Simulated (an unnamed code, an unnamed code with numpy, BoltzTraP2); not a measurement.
## WS2 (Tungstenite): Seebeck coefficient, 600 K against p-type doping, fitted and tested on a withheld row

The database entry behind the starting cell differs from later determinations by our own check (an axis about 1.4 % long against later determinations), so it need not match the best structure at ambient conditions.

System: WS2 (Tungstenite), 2 W and 4 S in the cell, space group P6_3/mmc. Cell as run: a = 3.180, b = 3.180, c = 12.500 Å, angles 90.0, 90.0, 120.0°, 6 atoms. From the study “Carriers in WS2 (Tungstenite)”.

Method: DFT PBEsol, scalar-relativistic, plane waves, PAW (unnamed code). Settings shared by all rows: cutoff 420 eV, Gaussian occupations. The order of the valleys is fragile: by their volume potentials in PBEsol the K valley drops below the Γ–K at 0.52 valley at a volume change of about +1.3 %. Semilocal functionals usually give gaps that are too small, and light masses that are too light along with them. Spin–orbit coupling is left out, which can shift and split bands of the heavier elements. The cell is held at the given size, where this functional leaves a pressure of -1.9 GPa; gaps, masses and elastic constants belong to that cell. If the crystal is layered, the relaxed spacing and all that follows from it lack the dispersion forces that bind the layers.

Boltzmann transport in rigid bands with a constant relaxation time, without phonon drag. Mean of the diagonal.

The table, with one value held back:

| p-type doping (cm⁻³) | Seebeck coefficient, 600 K (μV/K) |
| --- | --- |
| 1.000e17 | 719.4 |
| 1.000e18 | ? |
| 3.000e18 | 436.9 |
| 1.000e19 | 333.9 |
| 3.000e19 | 241.4 |
| 1.000e20 | 146.3 |
| 3.000e20 | 79.5 |
| 1.000e21 | 54.2 |

Q: Choose a law, fit it, and give the withheld Seebeck coefficient, 600 K (p-type doping = 1.000e18 cm⁻³).

**Law.** For a non-degenerate semiconductor the Seebeck coefficient moves by (k/e) ln 10 = 198 μV/K for each decade of carriers, a straight line in log10 n. Only rows with |S| over 200 μV/K (a picked bound, near the onset of degeneracy) and past any maximum of |S| are used. In symbols, S = c0 + c1 log10 n, with Seebeck coefficient, 600 K in μV/K.

**Fit.** Least squares on 4 rows: the means are 18.4885 for log10 n and 432.9 for the value; the sums about the means are Sxx = 3.45453 and Sxy = -666.438. So c1 = Sxy/Sxx = -192.917 and c0 = 432.9 − c1 × 18.4885 = 3999.65.

| p-type doping (cm⁻³) | log10 n | computed | fit | computed − fit |
| --- | --- | --- | --- | --- |
| 1.000e17 | 17 | 719.4 | 720.06 | -0.66 |
| 3.000e18 | 18.477 | 436.9 | 435.12 | 1.78 |
| 1.000e19 | 19 | 333.9 | 334.23 | -0.33 |
| 3.000e19 | 19.477 | 241.4 | 242.21 | -0.81 |

The slope is -193 μV/K a decade, 97 % of the non-degenerate 198.

**Prediction.** At p-type doping = 1.000e18 cm⁻³, log10 n = 18, so the law predicts 527.14 μV/K. The computed value is 531.3 μV/K, 4.16 above the prediction (0.8 % of it). The row lies between fitted rows, so this is an interpolation. The miss is 4 times the rms residual of the fit, 1.04.

Measured cost of this study's runs, whether or not they are used above (unnamed code, PBEsol, WS2, 6 atoms, cutoff 420 eV), all on 4 threads of AMD EPYC 9R45 (Zen 5), shared host:

| run | k-mesh | dense mesh | runs | wall time |
| --- | --- | --- | --- | --- |
| SCF | 6×6×2 | – | 1 | 5.8 s |
| relaxation of atoms | 12×12×4 | – | 1 | 3.8 s |
| SCF, dense-mesh levels and bands, from a saved state | 12×12×4 | 18×18×4 | 1 | 3.1 s |
| SCF and states at listed k-points, from a saved state | 12×12×4 | – | 3 | 1.4 to 3.5 s each |

Each time is that of one step. Some steps read the files of earlier runs, which need not all be listed here.

[Hosts, paths, dates, database ids (printed as entryN), source tags and the programs' standing remarks are cut or masked in the printed files.]
